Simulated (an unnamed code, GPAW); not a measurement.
# CuAgI2 (model structure): optical spectrum from first principles, part 2 of 2

Aim: the dielectric function of CuAgI2 (model structure), and the optical constants that follow from it. The structure is a model built here, which may or may not match a known phase. It was built so: 1 of the 2 Cu atoms of the cell replaced by Ag in the P4/nmm structure of CuI. The cell is first relaxed with the unnamed code.

GPAW 26.7.0; DFT, revPBE, plane-wave PAW (GPAW data sets), scalar-relativistic, RPA, optical limit.

So far: Set-up; Relaxation.

## (3) Ground state

First the ground state: is it a metal or has it a gap?

This step: DFT, revPBE, plane-wave PAW (GPAW data sets), scalar-relativistic, ground state (GPAW 26.7.0).

File gs.py:

```python
from ase import Atoms
from ase.dft.bandgap import bandgap
from gpaw import GPAW, PW, FermiDirac

atoms = Atoms(['I', 'I', 'Ag', 'Cu'],
              cell=[[4.43547319, 0.00000000, 0.00000000],
                    [0.00000000, 4.43547319, 0.00000000],
                    [0.00000000, 0.00000000, 8.93549745]],
              scaled_positions=[[1.00000000, 0.50000000, 0.80175570],
                                [0.50000000, 0.00000000, 0.19824430],
                                [1.00000000, 0.00000000, 0.00000000],
                                [0.50000000, 0.50000000, 0.00000000]],
              pbc=[True, True, True])
atoms.calc = GPAW(mode=PW(450), xc='revPBE', kpts={'size': (5, 5, 3), 'gamma': True},
                  occupations=FermiDirac(0.05), maxiter=150, txt='gs.txt')
print('energy (eV)', atoms.get_potential_energy())
print('Fermi level (eV)', atoms.calc.get_fermi_level())
print('valence electrons', atoms.calc.get_number_of_electrons())
print('gap (eV)', bandgap(atoms.calc, output=None)[0])
print('direct gap (eV)', bandgap(atoms.calc, direct=True, output=None)[0])
atoms.calc.write('gs.gpw')
```

The run is started by

```bash
> OMP_NUM_THREADS=1 python gs.py
```

Numbers of over 12 decimals in the logs are rounded to 6 here.

The log of the run:

```text
__  _  _
 | _ |_)|_||  |
 |__||  | ||/\| - 26.7.0

Versions:
  Python: 3.12.14
  ASE:    3.29.0
  Numpy:  2.5.5
  Scipy:  1.18.1
  Libxc:  7.0.0

Input parameters:
  mode=PW(ecut=450.000000),
  kpts=MonkhorstPack(size=(5, 5, 3), gamma=True),
  maxiter=150,
  occupations=Occupations(name='fermi-dirac', width=0.05, fixmagmom=False),
  xc=XC(name='revPBE')

Diagonalizing LCAO Hamiltonian
Converting LCAO to pw mode
    .----------.
   /|          |
  / |          |
 *  |          |
 |I |          |
 |  |          |
 |  |          |
 |  |          |
 |  |          |
 |  |          |
 |  |          |
 |  .----------.
 | /  I       /
 |/     Cu   /
 Ag---------*

Atoms  # Å, Bohr magnetons
|   | symbol |        x |        y |        z |    initial magnetic moments |
| 0 |      I | 4.435473 | 2.217737 | 7.164086 | ( 0.0000,  0.0000,  0.0000) |
| 1 |      I | 2.217737 | 0.000000 | 1.771411 | ( 0.0000,  0.0000,  0.0000) |
| 2 |     Ag | 4.435473 | 0.000000 | 0.000000 | ( 0.0000,  0.0000,  0.0000) |
| 3 |     Cu | 2.217737 | 2.217737 | 0.000000 | ( 0.0000,  0.0000,  0.0000) |

Unit cell  # Å
| periodic |        x |        y |        z |  lengths |    angles |
|      yes | 4.435473 | 0.000000 | 0.000000 | 4.435473 | 90.000000 |
|      yes | 0.000000 | 4.435473 | 0.000000 | 4.435473 | 90.000000 |
|      yes | 0.000000 | 0.000000 | 8.935497 | 8.935497 | 90.000000 |

Number of symmetries: 8
Symmetry operations  # r_c * U_cc + t_c -> r_c
|   | kind |            matrix            |
| 0 |  E   |  1, 0, 0,  0, 1, 0,  0, 0, 1 |
| 1 |  σ   |  1, 0, 0,  0,-1, 0,  0, 0, 1 |
| 2 |  C2  |  0, 1, 0,  1, 0, 0,  0, 0,-1 |
| 3 |  S4  |  0, 1, 0, -1, 0, 0,  0, 0,-1 |
| 4 |  S4  |  0,-1, 0,  1, 0, 0,  0, 0,-1 |
| 5 |  C2  |  0,-1, 0, -1, 0, 0,  0, 0,-1 |
| 6 |  σ   | -1, 0, 0,  0, 1, 0,  0, 0, 1 |
| 7 |  C2  | -1, 0, 0,  0,-1, 0,  0, 0, 1 |

BZ-sampling:
  Number of BZ points: 75
  Number of IBZ points: 12

  Monkhorst-Pack size: [5, 5, 3]
  Monkhorst-Pack shift: [0, 0, 0]

K-points  # in reciprocal-cell coordinates
|     |                                coordinates |     weight |
|   0 | (  0.00000000,   0.00000000,   0.00000000) | 0.01333333 |
|   1 | (  0.00000000,   0.00000000,   0.33333333) | 0.02666667 |
|   2 | (  0.20000000,   0.00000000,   0.00000000) | 0.05333333 |
|   3 | (  0.20000000,   0.00000000,   0.33333333) | 0.10666667 |
|   4 | (  0.20000000,   0.20000000,   0.00000000) | 0.05333333 |
|   5 | (  0.20000000,   0.20000000,   0.33333333) | 0.10666667 |
|   6 | (  0.40000000,   0.00000000,   0.00000000) | 0.05333333 |
|   7 | (  0.40000000,   0.00000000,   0.33333333) | 0.10666667 |
|   8 | (  0.40000000,   0.20000000,   0.00000000) | 0.10666667 |
|   9 | (  0.40000000,   0.20000000,   0.33333333) | 0.21333333 |
| ... |                                            |            |
|  11 | (  0.40000000,   0.40000000,   0.33333333) | 0.10666667 |

Plane wave coefficients: 3834
Cutoff: 450.000000 eV

Spin-components: 1 (collinear spins)
Bands:           29
Projectors:      22
Spin-degeneracy: 2
Datatype:        complex128

Parallelization:
  kpt:    1
  domain: 1
  band:   1

Density:
  Valence electrons: 42.0
  Components: 1
  Grid points: [24 24 45]
  Charge: 0.0  # |e|

Potential:
  Grid points: [24 24 45]

species:
  I:
    name:    Iodine
    id:
    Z:       53.0
    valence: 7
    core:    46
    charge:  0.0  # [|e|]
    compensation charges:
      type: gauss
      rc: 0.37  # [Å]
      lmax: 2
    cutoffs:
      filter: 2.06  # [Å]
      core: 2.90  # [Å]
    projectors
    | kind |    occ | energy [eV] | rcut [Å] |
    |   5s |  2.000 |     -17.322 |    1.164 |
    |   5p |  5.000 |      -7.047 |    1.164 |
    |    s |        |       9.889 |    1.164 |
    |    p |        |      20.164 |    1.164 |
    |    d |        |       0.000 |    1.164 |

    Using partial waves for I as LCAO basis

  Ag:
    name:    Silver
    id:
    Z:       47.0
    valence: 17
    core:    30
    charge:  0.0  # [|e|]
    compensation charges:
      type: gauss
      rc: 0.40  # [Å]
      lmax: 2
    cutoffs:
      filter: 2.35  # [Å]
      core: 2.19  # [Å]
    projectors
    | kind |    occ | energy [eV] | rcut [Å] |
    |   5s |  1.000 |      -4.283 |    1.286 |
    |   4p |  6.000 |     -58.516 |    1.328 |
    |   5p |  0.000 |      -0.712 |    1.328 |
    |   4d | 10.000 |      -7.382 |    1.180 |
    |    s |        |      22.929 |    1.286 |
    |    d |        |      19.829 |    1.180 |

    Using partial waves for Ag as LCAO basis

  Cu:
    name:    Copper
    id:
    Z:       29.0
    valence: 11
    core:    18
    charge:  0.0  # [|e|]
    compensation charges:
      type: gauss
      rc: 0.33  # [Å]
      lmax: 2
    cutoffs:
      filter: 2.06  # [Å]
      core: 2.43  # [Å]
    projectors
    | kind |    occ | energy [eV] | rcut [Å] |
    |   4s |  1.000 |      -4.507 |    1.164 |
    |   4p |  0.000 |      -0.684 |    1.164 |
    |   3d | 10.000 |      -4.958 |    1.058 |
    |    s |        |      22.704 |    1.164 |
    |    p |        |      26.527 |    1.164 |
    |    d |        |      22.253 |    1.058 |

    Using partial waves for Cu as LCAO basis

Reference energy: -576724.554462  # eV

eigensolver:
  PPCG
  Converge bands: occupied
  niter=2

density mixing:
  MSR1-Mixer
  Pratt-step length: 0.05
  Maximum mixing coefficient: 0.75
  Old densities: 10
  SVD Regularization: 0.005
  Good broyden scale: 1.0
  Trust region scale: 1.0
  Backstep threshold: 4.0
  History deletion threshold: 6.0
  Fourier metric: weight=20.0, sigma=0.015

occupation numbers:
  Fermi-Dirac:
    width: 0.0500  # eV

poisson solver:
  ecut: 3600.000000  # eV

xc functional:
  name: revPBE with 2 nearest neighbor stencil

convergence criteria:
- Maximum [total energy] change in last 3 cyles: 0.0005 eV / valence electron
- Maximum integral of absolute [dens]ity change: 0.0001 electrons / valence electron
- Maximum integral of absolute [eigenst]ate change: 4e-08 eV^2 / valence electron
maximum number of iterations: 150

SCF iterations
|iter     |      energy | eigst |  dens |
|iter:   1||   -9.210004 | -0.32 |       |
|iter:   2||   -9.110693 | -2.10 | -1.47 |
|iter:   3||   -8.947512 | -1.84 | -1.53 |
|iter:   4||   -8.946214 | -3.36 | -1.84 |
|iter:   5||   -8.946801c| -3.34 | -2.06 |
|iter:   6||   -8.946832c| -4.40 | -2.78 |
|iter:   7||   -8.946858c| -5.42 | -3.31 |
|iter:   8||   -8.946872c| -6.18 | -3.63 |
|iter:   9||   -8.946876c| -6.77 | -4.02c|
|iter:  10||   -8.946876c| -7.77c| -4.88c|

Converged in 10 steps
Energy contributions relative to reference atoms: (reference = -576724.554462)

Energy contributions:
  Kinetic:           7.917221
  Coulomb:          -9.514507
  Zero:              0.186457
  External:          0.000000
  Xc:               -7.536048
  Entropy:          -0.000000
  Spinorbit:         0.000000
  ----------------------------
  Free energy:      -8.946876
  Extrapolated:     -8.946876

dipole moment: (-35.329808, -35.329808, -46.249625)  # |e|*Ang

Fermi level: 1.910
Eigenvalues  # (at kpt = [0.000, 0.000, 0.000])
| band index |      eig [eV] | occ [0-2] |
|          0 |       -53.370 |     2.000 |
|        ... |               |           |
|         13 |        -0.614 |     2.000 |
|         14 |        -0.189 |     2.000 |
|         15 |        -0.189 |     2.000 |
|         16 |        -0.015 |     2.000 |
|         17 |         0.169 |     2.000 |
|         18 |         0.462 |     2.000 |
|         19 |         0.932 |     2.000 |
|         20 |         0.932 |     2.000 |
|         21 |         2.770 |     0.000 |
|         22 |         4.470 |     0.000 |
|         23 |         4.813 |     0.000 |
|         24 |         6.370 |     0.000 |
|         25 |         6.446 |     0.000 |
|         26 |         6.446 |     0.000 |
|         27 |         6.733 |     0.000 |
|         28 |         8.639 |     0.000 |

Gap: 1.838 eV
Transition (v -> c):
  (s=0, k=0, n=20, [0.00, 0.00, 0.00]) -> (s=0, k=0, n=21, [0.00, 0.00, 0.00])
No difference between direct/indirect transitions

--- standard output ---
energy (eV) -8.946876
Fermi level (eV) 1.909709
valence electrons 42.0
gap (eV) 1.838426
direct gap (eV) 1.838426
```

This step gave:

| Item | Value |
| --- | --- |
| energy | -8.947 eV |
| Fermi energy | 1.910 eV |
| gap on the k-mesh | 1.838 eV |
| direct gap on the mesh | 1.838 eV |
| electrons | 42 |

There is a gap, 1.84 eV on this mesh (points off the mesh can give less), so no carriers' term is needed.

## (4) Bands for the response

The response needs many more empty bands than the density does.

This step: DFT, revPBE, plane-wave PAW (GPAW data sets), scalar-relativistic, bands at fixed density (GPAW 26.7.0).

File nscf.py:

```python
from ase.dft.bandgap import bandgap
from gpaw import GPAW, FermiDirac

calc = GPAW('gs.gpw').fixed_density(kpts={'size': (6, 6, 4), 'gamma': True}, nbands=51, convergence={'bands': 45},
                                    occupations=FermiDirac(0.001), txt='nscf.txt')
print('gap (eV)', bandgap(calc, output=None)[0])
print('direct gap (eV)', bandgap(calc, direct=True, output=None)[0])
calc.write('full.gpw', mode='all')
```

The run is started by

```bash
> OMP_NUM_THREADS=1 python nscf.py
```

The log of the run:

```text
Diagonalizing LCAO Hamiltonian
Converting LCAO to pw mode
convergence criteria:
- Maximum integral of absolute [eigenst]ate change: 4e-08 eV^2 / valence electron
maximum number of iterations: 150

SCF iterations
|iter     |      energy | eigst |  dens |
|iter:   1||             | +2.96 |       |
|iter:   2||             | +1.59 |       |
|iter:   3||             | +0.75 |       |
|iter:   4||             | -0.38 |       |
|iter:   5||             | -1.37 |       |
|iter:   6||             | -2.29 |       |
|iter:   7||             | -3.07 |       |
|iter:   8||             | -3.86 |       |
|iter:   9||             | -4.51 |       |
|iter:  10||             | -5.17 |       |
|iter:  11||             | -5.64 |       |
|iter:  12||             | -6.21 |       |
|iter:  13||             | -6.64 |       |
|iter:  14||             | -7.14 |       |
|iter:  15||             | -7.62c|       |
SCF steps: 15
  __  _  _
 | _ |_)|_||  |
 |__||  | ||/\| - 26.7.0

Versions:
  Python: 3.12.14
  ASE:    3.29.0
  Numpy:  2.5.5
  Scipy:  1.18.1
  Libxc:  7.0.0

Input parameters:
  mode=PW(ecut=450.000000),
  convergence={'bands': 45},
  gpts=array([24, 24, 45]),
  kpts=MonkhorstPack(size=(6, 6, 4), gamma=True),
  maxiter=150,
  nbands=51,
  occupations=Occupations(name='fermi-dirac', width=0.001, fixmagmom=False),
  parallel={},
  xc=XC(name='revPBE')

--- standard output ---
gap (eV) 1.838426
direct gap (eV) 1.838426
```

## (5) Dielectric function, RPA

Local fields let the induced charge screen the field inside the cell, which as a rule lowers ε, most along directions where the density is uneven.

This step: DFT, revPBE, plane-wave PAW (GPAW data sets), scalar-relativistic, RPA, optical limit (GPAW 26.7.0).

File df.py:

```python
from gpaw.response.df import DielectricFunction

df = DielectricFunction('full.gpw', frequencies={'type': 'nonlinear', 'domega0': 0.03, 'omega2': 8},
                        ecut=30,
                        eta=0.1,
                        nbands=45,
                        txt='df.txt')
for direction in ['x', 'z']:
    df.get_dielectric_function(xc='RPA', direction=direction, filename=f'df_{direction}.csv')
```

The run is started by

```bash
> OMP_NUM_THREADS=1 python df.py
```

The log of the run:

```text
Using integrator: PointIntegrator
NonLinearFrequencyDescriptor(from 0.000 to 70.925 eV, 507 points)
Nonperiodic BCs:  [False False False]
Using integrator: PointIntegrator
NonLinearFrequencyDescriptor(from 0.000 to 70.925 eV, 507 points)
Nonperiodic BCs:  [False False False]

Calculating chi0 body with:
    Ground state adapter containing:
    Number of spins: 1
    Number of kpoints: 144
    Number of irreducible kpoints: 30
    Number of completely occupied states: 21
    Number of partially occupied states: 21

    Linear response parametrization:
    q_c: [0.0, 0.0, 0.0]
    Number of frequency points: 507
    Planewave cutoff: 30.0
    Number of bands: 45
    Number of planewaves: 55
    Broadening (eta): 0.1

Integrating chi0 body.

Symmetries of q_c:
    Direct symmetries (Uq -> q): 8
    Indirect symmetries (TUq -> q): 8
In total 16 allowed symmetries.

30 groups of equivalent kpoints. 79.166667% reduction.

Integral kind: spectral function

Calculating chi0 optical extensions with:
    Ground state adapter containing:
    Number of spins: 1
    Number of kpoints: 144
    Number of irreducible kpoints: 30
    Number of completely occupied states: 21
    Number of partially occupied states: 21

    Linear response parametrization:
    Number of frequency points: 507
    Planewave cutoff: 30.0
    Number of bands: 45
    Number of planewaves: 55
    Broadening (eta): 0.1
Integrating chi0 head and wings.

Symmetries of q_c:
    Direct symmetries (Uq -> q): 8
    Indirect symmetries (TUq -> q): 8
In total 16 allowed symmetries.

30 groups of equivalent kpoints. 79.166667% reduction.

Integral kind: spectral function wings
```

Read-outs, printed or worked out from the files:

| Quantity | Value |
| --- | --- |
| electronic dielectric constant ε∞, mean over x, y and z (by symmetry where fewer were run) | 3.261 |

The Im ε has structure finer than the step of the table below, so its rows give means over 0.25 eV, whole bins alone (the curve runs from 0 to 9.62 eV). Peaks (eV: height): E ∥ x 2.819: 1.87, 4.700: 4.31, 5.416: 5.10, 6.334: 4.80; E ∥ z 7.210: 1.52, 9.483: 2.25.

Sum at mesh points, not converged in k; values under the direct gap are tails of Lorentzian lines. The Im ε by photon energy; means over each step:

```tsv
photon energy (eV)	E ∥ x	E ∥ z
0.25	0.00705	0.00133
0.50	0.0148	0.00272
0.75	0.0241	0.00423
1.00	0.0369	0.00595
1.25	0.0577	0.00804
1.50	0.106	0.0108
1.75	0.346	0.0151
2.00	0.697	0.0247
2.25	1.11	0.0648
2.50	1.14	0.119
2.75	1.48	0.186
3.00	1.21	0.217
3.25	0.976	0.293
3.50	1.24	0.311
3.75	1.38	0.442
4.00	1.39	0.439
4.25	1.60	0.456
4.50	2.58	0.460
4.75	4.09	0.471
5.00	3.55	0.690
5.25	4.40	0.670
5.50	4.57	0.841
5.75	3.54	0.798
6.00	4.15	0.922
6.25	4.59	0.845
6.50	4.46	0.929
6.75	3.94	1.16
7.00	4.09	1.30
7.25	3.78	1.44
7.50	3.37	1.16
7.75	2.96	1.20
8.00	2.64	1.44
8.25	1.95	1.67
8.50	1.82	1.91
8.75	1.82	1.97
9.00	1.72	1.97
9.25	1.39	2.01
```

The reflectivity at normal incidence has structure finer than the step of the table below, so its rows give means over 0.5 eV, whole bins alone (the curve runs from 0 to 9.62 eV). Peaks (eV: height): E ∥ x 2.74: 14.5, 4.65: 22.4, 5.47: 24.2, 7.61: 28.5, 8.03: 31.9, 9.09: 24.7; E ∥ z 5.87: 7.37, 7.15: 8.79, 9.48: 11.9.

Sum at mesh points, not converged in k. Reflectivity at normal incidence against photon energy; means over each step:

```tsv
photon energy (eV)	E ∥ x (%)	E ∥ z (%)
0.5	10.3	4.29
1.0	10.7	4.38
1.5	11.9	4.56
2.0	13.3	4.90
2.5	13.0	5.31
3.0	11.8	5.52
3.5	13.0	5.76
4.0	14.2	5.69
4.5	19.3	5.80
5.0	19.8	6.55
5.5	21.5	6.69
6.0	20.5	6.74
6.5	24.2	7.33
7.0	24.8	8.29
7.5	26.9	7.16
8.0	28.9	8.72
8.5	22.8	10.3
9.0	23.2	10.3
```

The Im ε, E ∥ x has structure finer than the step of the table below, so its rows give means over 0.5 eV, whole bins alone (the curve runs from 0 to 9.62 eV). Peaks (eV: height): without local fields 2.82: 1.93, 4.79: 5.27, 5.42: 6.54, 6.33: 6.87; with local fields 2.82: 1.87, 4.70: 4.31, 5.42: 5.10, 6.33: 4.80.

Sum at mesh points, not converged in k; values under the direct gap are tails of Lorentzian lines. The Im ε, E ∥ x by photon energy; means over each step:

```tsv
photon energy (eV)	without local fields	with local fields
0.5	0.0167	0.0149
1.0	0.0416	0.0378
1.5	0.135	0.127
2.0	0.727	0.698
2.5	1.24	1.19
3.0	1.29	1.27
3.5	1.28	1.24
4.0	1.60	1.42
4.5	3.31	2.73
5.0	4.88	3.81
5.5	5.48	4.32
6.0	5.67	4.09
6.5	6.32	4.40
7.0	5.71	4.00
7.5	4.17	3.32
8.0	2.66	2.58
8.5	2.12	1.82
9.0	1.76	1.69
```

The loss function −Im 1/ε at q → 0 has structure finer than the step of the table below, so its rows give means over 0.25 eV, whole bins alone (the curve runs from 0 to 9.62 eV). Peaks (eV: height): E ∥ z 7.323: 0.200.

Sum at mesh points, not converged in k; values under the direct gap are tails of Lorentzian lines. The loss function −Im 1/ε at q → 0 by energy loss; means over each step:

```tsv
energy loss (eV)	E ∥ x	E ∥ z
0.25	5.0e-4	2.5e-4
0.50	0.00104	5.1e-4
0.75	0.00165	7.8e-4
1.00	0.00243	0.00109
1.25	0.00358	0.00145
1.50	0.00600	0.00191
1.75	0.0170	0.00260
2.00	0.0340	0.00407
2.25	0.0520	0.0102
2.50	0.0642	0.0181
2.75	0.0738	0.0284
3.00	0.0839	0.0318
3.25	0.0567	0.0440
3.50	0.0629	0.0437
3.75	0.0710	0.0640
4.00	0.0622	0.0649
4.25	0.0619	0.0677
4.50	0.0630	0.0668
4.75	0.112	0.0625
5.00	0.128	0.0891
5.25	0.126	0.0888
5.50	0.176	0.109
5.75	0.188	0.106
6.00	0.169	0.125
6.25	0.180	0.116
6.50	0.211	0.111
6.75	0.241	0.133
7.00	0.237	0.150
7.25	0.265	0.189
7.50	0.296	0.172
7.75	0.334	0.150
8.00	0.352	0.161
8.25	0.482	0.176
8.50	0.541	0.198
8.75	0.549	0.230
9.00	0.562	0.241
9.25	0.694	0.255
```

Optical constants at common wavelengths, from n + ik = √ε:

```tsv
wavelength (nm)	n x	k x	R (%) x	1/α x	n z	k z	R (%) z	1/α z
1550	1.96	0.007	10.5	18 µm	1.53	0.001	4.3	83 µm
1064	1.99	0.012	11.0	6.9 µm	1.53	0.002	4.4	36 µm
450	2.14	0.377	14.5	95 nm	1.60	0.058	5.3	616 nm
405	1.92	0.257	10.7	125 nm	1.62	0.076	5.7	425 nm
365	2.06	0.268	12.7	109 nm	1.61	0.079	5.5	368 nm
248	2.11	0.801	18.2	25 nm	1.66	0.214	6.8	92 nm
193	1.76	1.323	24.8	12 nm	1.66	0.259	7.0	59 nm
```

Below the direct gap, k and the depth come from the tails of the Lorentzian lines, not from transitions.

Rows near the edge hang on the gap, which this functional as a rule makes too small, and phonon-assisted absorption is left out.

## (6) Results

```json
{
 "electronic dielectric constant ε∞, mean over x, y and z (by symmetry where fewer were run) (RPA)": "3.26"
}
```

**Reading.** At this level (revPBE, RPA) CuAgI2 has a mean ε∞ = 3.26 and n = 1.96 at 1550 nm (E ∥ x). The cell grew by 50.4 % in volume. On the mesh the gap is 1.84 eV and the least direct gap 1.84 eV. Local fields change the static value along x from 4.22 to 3.74 (-11 %). The static values by axis are 3.74 (x), 2.31 (z). Excitons and phonon-assisted transitions are missing; revPBE gaps are as a rule too small, which pulls the onset down and ε∞ up. Spin-orbit coupling is left out although heavy atoms are present. The curves end at 10 eV, about where the summed bands run out. The cell grew by 50 % in the relaxation, which can come from the guessed start or, where layers or molecules are weakly bound, from the missing dispersion term; a larger cell lowers ε. In this version of GPAW the matrix elements of the optical limit are incomplete, which can lower ε − 1 by up to a tenth where first-row anions or d states rule, and shift it by more in d metals. The sum runs over mesh points 0.24 Å⁻¹ apart with no interpolation, so peaks are partly noise of the mesh and static values carry its error. Besides steps told in other documents, this task had 1 step that the program refused or didn't finish and 1 run with a known fault of program or setting; those not told in a step above aren't shown.

[Machine, clock and banner lines and Python warnings are left out of the logs.]

[Logs are printed without paths, hosts, clocks, repeated set-up lines and the standing remarks that a program may print on its own settings, such as how far it seeks lower states.]

[Hosts, paths, dates, database ids (printed as entryN), source tags and the programs' standing remarks are cut or masked in the printed files.]
